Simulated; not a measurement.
# ThSiO4 (I4_1/amd) (48 atoms): geometry optimisation, part 2 of 2

Aim: bring ThSiO4 (I4_1/amd) (48 atoms) to a nearby minimum of the energy and see what moves.

Kohn-Sham DFT, PBE, norm-conserving pseudopotentials, plane waves.

The cell: 8 Th, 8 Si and 32 O. No spin–orbit coupling is included.

So far. Step 3 (Relaxation): The relaxation changed the energy by -334 meV/atom, and atoms moved by 0.13 Å r.m.s., 0.20 Å at most.

## Step 5: Single point at the relaxed geometry

One more single point at the end of the walk gives the fuller output and checks the residual forces.

input.yaml

```yaml
crystal:
  lattice:
    - [7.148, 0.0, 0.0]
    - [0.0, 7.148, 0.0]
    - [0.0, 0.0, 12.618]
  atoms:
    - { symbol: Th, position: [0.99696, 0.00025, 0.99993] }
    - { symbol: Th, position: [0.50182, 0.4995, 0.24994] }
    - { symbol: Th, position: [0.00185, 0.50025, 0.12493] }
    - { symbol: Th, position: [0.49679, 0.99955, 0.37496] }
    [... 38 atom lines left out ...]
    - { symbol: O, position: [0.31991, 0.99963, 0.54187] }
    - { symbol: O, position: [0.17886, 0.50028, 0.79187] }
    - { symbol: O, position: [0.50164, 0.67673, 0.91691] }
    - { symbol: O, position: [0.99725, 0.82311, 0.66685] }
    - { symbol: O, position: [0.00146, 0.67741, 0.95801] }
    - { symbol: O, position: [0.49738, 0.82242, 0.70801] }
kpoints:
  mp_grid: { grid: [2, 2, 1] }
hamiltonian:
  xc: pbe
  pseudopotentials: { kind: nc, accuracy: standard }
scf:
  occupations: { method: fixed }
output:
  forces: true
  stress: true
  populations: true
  dos:
    method: { smearing: { sigma: 0.08 } }
    de: 0.1
    projected: { site_lists: { O: [O], Si: [Si], Th: [Th] } }
  eigenvalues: true
  write_density: true
  write_potential: true
  volumetric_format: npy
```

The run is started by

```
$ dft run input.yaml --threads 8 --pin off --max-ram 15872MiB --backend cpu --events-out ev --progress --plain --runs-dir out
```

Numbers of over 12 decimals in the logs are rounded to 6 here.

The program printed:

```text
Th: projections on atomic orbitals take those of the free atom [Xe 4f14] 5d10 5f0 6s2 6p6 6d2 7s2, of charge +0.00 (hamiltonian.pseudopotentials.projection_atoms)
[...]
Crystal: 48 atoms, lattice volume = 644.703 Å³
Basis set: ecut = 1142.878222 eV, 56565 PW (Γ), exchange–correlation on 160×160×288 points (8 copies of the dense FFT grid, shifted against one another)
Bands: 248, of which v1, the nominal top of the filled ones, is band 200 counted from 1 (199 counted from 0)
Symmetry: 1 space group operations
[...]
k-points: 4
[...]
SCF iter   1: F=—  HF=-53213.972967 eV  |F-HF|=—  |Δ(HF+E_count)|=         —  Δρ=1.14e-1  dr2=1.84e2  ethr=3.10e-3  ⟨swp⟩=5.0  Hψ=3860  notcnv=0  defer=122
[...]
SCF iter  12: F=-53174.820645 eV  HF=-53174.820645 eV  |F-HF|=8.18e-9  |Δ(HF+E_count)|=   1.32e-7  Δρ=2.04e-6  dr2=1.95e-8  ethr=2.50e-11  ⟨swp⟩=30.8  Hψ=13776  notcnv=0
SCF 1 converged in 12 iterations: F = -53174.820645 eV  dr2 = 1.95e-8
SCF converged after 12 iterations
Free energy (F): -53174.820645 eV
[...]
Internal energy: -53174.820645 eV  (E = F + TS)
E sigma→0 (E₀):  -53174.820645 eV
Fermi energy:    8.953755 eV
[...]
--- Forces (eV/Å), atoms counted from 1 ---
  atom   1  Th     0.01051752    -0.00298552    -0.00125732
  atom   2  Th    -0.00785436     0.00185631     0.00251268
  atom   3  Th    -0.00738388     0.00045060     0.00402361
  atom   4  Th     0.01195360     0.00188210     0.00341678
  atom   5  Si     0.00900874    -0.00130432     0.00452976
  atom   6  Si    -0.01042413     0.00134899    -0.00581284
  atom   7  Si    -0.00583694     0.00170930     0.01140964
  atom   8  Si     0.01087294     0.00673568    -0.00576814
  atom   9  O      0.00582307    -0.00108828    -0.00052611
  atom  10  O     -0.00564912    -0.00012313    -0.00152429
  atom  11  O     -0.00767903    -0.00131564    -0.00542587
  atom  12  O      0.00274804     0.00283700     0.00234431
  atom  13  O      0.00718889     0.00004272    -0.00516874
  atom  14  O     -0.00653060    -0.00287110    -0.00201766
[...]
atom  47  O     -0.00697619     0.00052105     0.00093493
  atom  48  O      0.00553535    -0.00068874    -0.00051842
  max |Σ_I F_I| component: 2.98e-5 eV/Å
--- Stress (GPa, compression-positive) ---
        2.871846      -0.001986       0.002163
       -0.001986       2.864248      -0.001606
        0.002163      -0.001606       3.894340
  P = ⅓ Tr σ = 3.2101 GPa (32.101 kbar)
--- Band table (eV) ---
[...]
--- Löwdin populations: 48 sites ---
  site symbol       q [e]
     0     Th     20.7432
     1     Th     20.7434
     2     Th     20.7433
[...]
47      O      6.6751
  spilling = 0.005350 (of n_electrons = 400.000000)
```

Run time: 56 s. Hardware: 8 threads of Arm Neoverse V2, shared host; peak memory 11 GiB; 7.3 min of CPU time.

The run gave:

```
free energy                                      : -53174.8206 eV
free energy per atom                             : -1107.8088 eV/atom
SCF cycles                                       : 12
pressure                                         : 3.21 GPa
r.m.s. force component                           : 0.00502 eV/Å
longest force                                    : 0.01524 eV/Å
Fermi energy                                     : 8.954 eV
gap (highest filled to lowest empty level) : 5.036 eV
spilling of the projection                       : 0.00535
```

Löwdin charges by element (they lack the spilled electrons, 0.045 e an atom on average):

```
element  coordination  atoms  mean charge (e)  spread   least    most
      O           all     32           -0.675  1.0e-4  -0.675  -0.675
     Si           all      8             1.71       0    1.71    1.71
     Th           all      8             1.26  1.0e-4    1.26    1.26
```

Density of states as counts of states in windows of 1 eV (from the Fermi level), total and the larger projections:

```
from (eV)  to (eV)  total   O p  Th d  Th p
      -14      -13   24.0   2.0   0.1  16.8
      -13      -12    2.9   0.1   0.0   2.0
      -12       -7    0.0   0.0   0.0   0.0
       -7       -6    5.6   3.6   0.6   0.0
       -6       -5   10.0   6.3   0.3   0.4
       -5       -4   17.4  12.1   2.0   0.2
       -4       -3   29.2  21.2   1.9   0.7
       -3       -2   33.0  26.4   3.4   0.5
       -2       -1   53.5  46.5   2.3   1.2
       -1        0   41.4  38.1   0.6   0.7
        0        1    1.9   1.8   0.0   0.1
        1        4    0.0   0.0   0.0   0.0
        4        5    0.1   0.0   0.0   0.0
```

The curve was stored every 0.10 eV, coarse against its broadening of 0.08 eV, so these counts are rough.

With fixed occupations the program's Fermi level is the highest filled level; weight inside the gap is the broadening of levels at its edges.

Between -26 and -14 eV lie 85 more states.

The stored curve holds about 304 of the 400 electrons; the rest, give or take the few that broadening carries across the Fermi level, lie in deeper levels below its range.

The levels nearest the highest filled one (over half full), pooled over k-points and spins:

```
level less the highest filled one (eV)  occupation
                               -0.0661           2
                               -0.0579           2
                               -4.0e-4           2
                               -3.0e-4           2
                               -2.0e-4           2
                                     0           2
                                  5.04           0
                                  5.06           0
                                  5.06           0
                                  5.14           0
                                  5.14           0
                                  5.14           0
```

Valence density in the ac plane at fractional y = 0.000, with atoms of Th and Si and O within 0.2 Å of it. It is the smooth field of the valence electrons, not physical close to the nuclei.

Values in e/Å³, 13 rows by 16 columns, each cell a mean:
```
4.7 2.9 0.6 0.2 0.3 0.5 0.7 1.6 1.9 0.9 0.5 0.4 0.2 0.4 1.7 4.7
0.3 0.9 2.5 2.6 0.8 0.5 3.1 7.3 5.9 5.4 0.9 0.5 2.0 2.8 1.4 0.4
0.4 1.3 3.2 3.3 0.9 0.3 0.6 1.9 2.3 1.0 0.3 0.5 2.6 3.4 2.1 0.6
0.2 0.3 0.2 0.1 0.1 0.1 0.1 0.2 0.3 0.2 0.1 0.1 0.1 0.2 0.3 0.2
0.2 0.2 0.1 0.1 0.1 0.2 0.3 0.2 0.2 0.3 0.3 0.2 0.1 0.1 0.1 0.2
3.0 1.3 0.4 0.6 2.9 3.7 2.2 0.6 0.4 1.4 3.5 3.6 1.0 0.3 0.8 2.5
5.7 5.2 0.9 0.5 1.6 2.4 1.2 0.5 0.4 0.8 2.2 2.2 0.7 0.5 3.0 7.0
1.5 0.8 0.6 0.5 0.3 0.4 2.0 5.1 4.8 3.3 0.6 0.2 0.4 0.6 0.7 1.3
0.4 1.5 4.4 4.7 1.3 0.5 2.1 5.3 4.9 3.6 0.7 0.7 3.7 4.8 2.6 0.6
0.2 0.6 1.0 0.9 0.3 0.1 0.2 0.3 0.4 0.2 0.1 0.2 0.6 1.1 0.8 0.3
0.3 0.2 0.1 0.0 0.0 0.1 0.2 0.3 0.3 0.2 0.1 0.1 0.0 0.1 0.2 0.3
0.4 0.2 0.1 0.2 0.8 1.4 0.9 0.3 0.2 0.7 1.3 1.1 0.3 0.1 0.2 0.4
4.9 4.0 0.8 0.7 3.6 4.7 2.5 0.6 0.4 1.5 4.3 4.6 1.3 0.5 2.4 5.6
```
Columns run along a (7.1 Å), rows up along c (12.6 Å). Atoms in or near the plane, at fractional coordinates: Th at (0.00, 0.00), Th at (0.50, 0.37), Si at (0.00, 0.25), Si at (0.50, 0.12), O at (0.67, 0.04), O at (0.82, 0.33), O at (0.17, 0.33), O at (0.32, 0.04), Th at (0.00, 0.50), Th at (0.50, 0.87), Si at (0.00, 0.75), Si at (0.50, 0.62), O at (0.67, 0.54), O at (0.82, 0.83) and more.

Electrostatic potential energy in the ac plane at fractional y = 0.000, with atoms of Th and Si and O within 0.2 Å of it. With pseudopotentials it is smooth inside the atoms' cores, unlike the true potential.

Values in eV, 13 rows by 16 columns, each cell a mean:
```
-60 -45  -3   9  11   7  -2 -23 -30  -8   5  10  11   3 -26 -65
  6   5 -13 -13   7  -1 -53 -87 -53 -87 -11   7  -5 -18   0   6
-20 -10 -26 -24   8   8  -4 -29 -36 -12   5  10 -11 -32 -12 -16
-37 -14   6  13  14  13  10   7   6   9  12  14  14  10  -5 -31
  7   9  12  14  14   9  -6 -34 -40 -16   6  13  14  13  11   7
-47 -18   4  10 -15 -38 -13 -12 -16  -8 -31 -29   7   8  -8 -39
-51 -83 -11   7  -1 -12   2   5   4   5  -8  -8   7  -1 -52 -83
-21  -5   5   9  11   2 -31 -68 -59 -53  -4   9  11   7   0 -16
  3  -1 -41 -42   3   2 -34 -70 -58 -58  -5   7 -24 -52 -11   4
-44 -18   0   7  13  12   9   4   3   7  11  14  10   3  -9 -37
 -9   1  10  14  14  12   4 -10 -13  -1  10  14  14  12   5  -6
  1   6  11  13   9   0  -9 -35 -42 -18  -2   5  13  12   8   2
-57 -65  -7   7 -23 -51 -10   5   5   0 -40 -41   3   1 -39 -73
```
Columns run along a (7.1 Å; values clipped at the 3rd and 97th percentile), rows up along c (12.6 Å). Atoms in or near the plane, at fractional coordinates: Th at (0.00, 0.00), Th at (0.50, 0.37), Si at (0.00, 0.25), Si at (0.50, 0.12), O at (0.67, 0.04), O at (0.82, 0.33), O at (0.17, 0.33), O at (0.32, 0.04), Th at (0.00, 0.50), Th at (0.50, 0.87), Si at (0.00, 0.75), Si at (0.50, 0.62), O at (0.67, 0.54), O at (0.82, 0.83) and more.

Mean Löwdin charges: O -0.68, Si +1.71, Th +1.26 e (they miss 0.53 % of the electrons, so they add up to more than the cell's charge).

A closer look about O10, picked at random: 8 atoms, nearest first, numbered in the order of the input, with positions taken from that point.

```
atom      x      y      z  distance (Å)  bonds  Löwdin charge (e)
 O10   0.00   0.00   0.00          0.00      3              -0.68
Si30   0.00   1.27   1.05          1.64      4               1.71
 Th4  -0.03  -2.31  -0.53          2.37      8               1.26
 Th2   0.00   1.27  -2.11          2.46      8               1.26
 O21   0.00   2.53   0.00          2.53      3              -0.68
 O42  -1.26   1.27   2.10          2.76      3              -0.68
 O39   1.27   1.27   2.10          2.76      3              -0.68
 O13  -0.03  -1.04  -2.64          2.83      3              -0.68
```

The column of bonds counts only the pairs O-Si within 2.02 Å, O-Th within 3.18 Å; other neighbours, such as metal atoms beside each other in a compound, aren't counted, and periodic images can show an atom twice.

## Step 6: What came out

* energy change in the relaxation: -333.6 meV/atom
* r.m.s. displacement: 0.13 Å
* largest displacement: 0.195 Å
* free energy per atom: -1107.8088 eV/atom
* density: 6.679 g/cm³
* pressure: 3.21 GPa
* r.m.s. force component: 0.00502 eV/Å
* gap (highest filled to lowest empty level): 5.036 eV
* wall time of the 3 DFT runs: 3.4 min

What this shows: Relaxation lowers the energy by 334 meV/atom and moves atoms by 0.13 Å r.m.s.; the r.m.s. force component goes from 3.7 to 0.0050 eV/Å. By the final cutoffs no bond was broken or made. From the first step to the last the energy fell by 16.011 eV, and the largest move was 0.20 Å (O24). The O-Si bonds change most in mean length: from 1.512 Å (spread 0.018) to 1.644 Å (spread 0.000). With the cutoffs above, all O atoms have 3, all Si atoms have 4 and all Th atoms have 8 bonded neighbours. Counting bonds to Si alone, not to Th, 0 % of the oxygens join two of these atoms and 100 % one. The highest filled and lowest empty levels differ by 5.04 eV on the run's k-points; the mesh holds the band edges only if they fold onto it, so the gap at this level can be narrower or closed.

What to keep in mind: Forces of over 1 eV/Å at the start, largest on O, show that the listed positions lie far from a minimum at this level. The pressure of 3.2 GPa means that a free cell would grow at this level.

[Logs are printed without paths, hosts, clocks, repeated set-up lines and the standing remarks that a program may print on its own settings, such as how far it seeks lower states.]

[Hosts, paths, dates, database ids (printed as entryN), source tags and the programs' standing remarks are cut or masked in the printed files.]
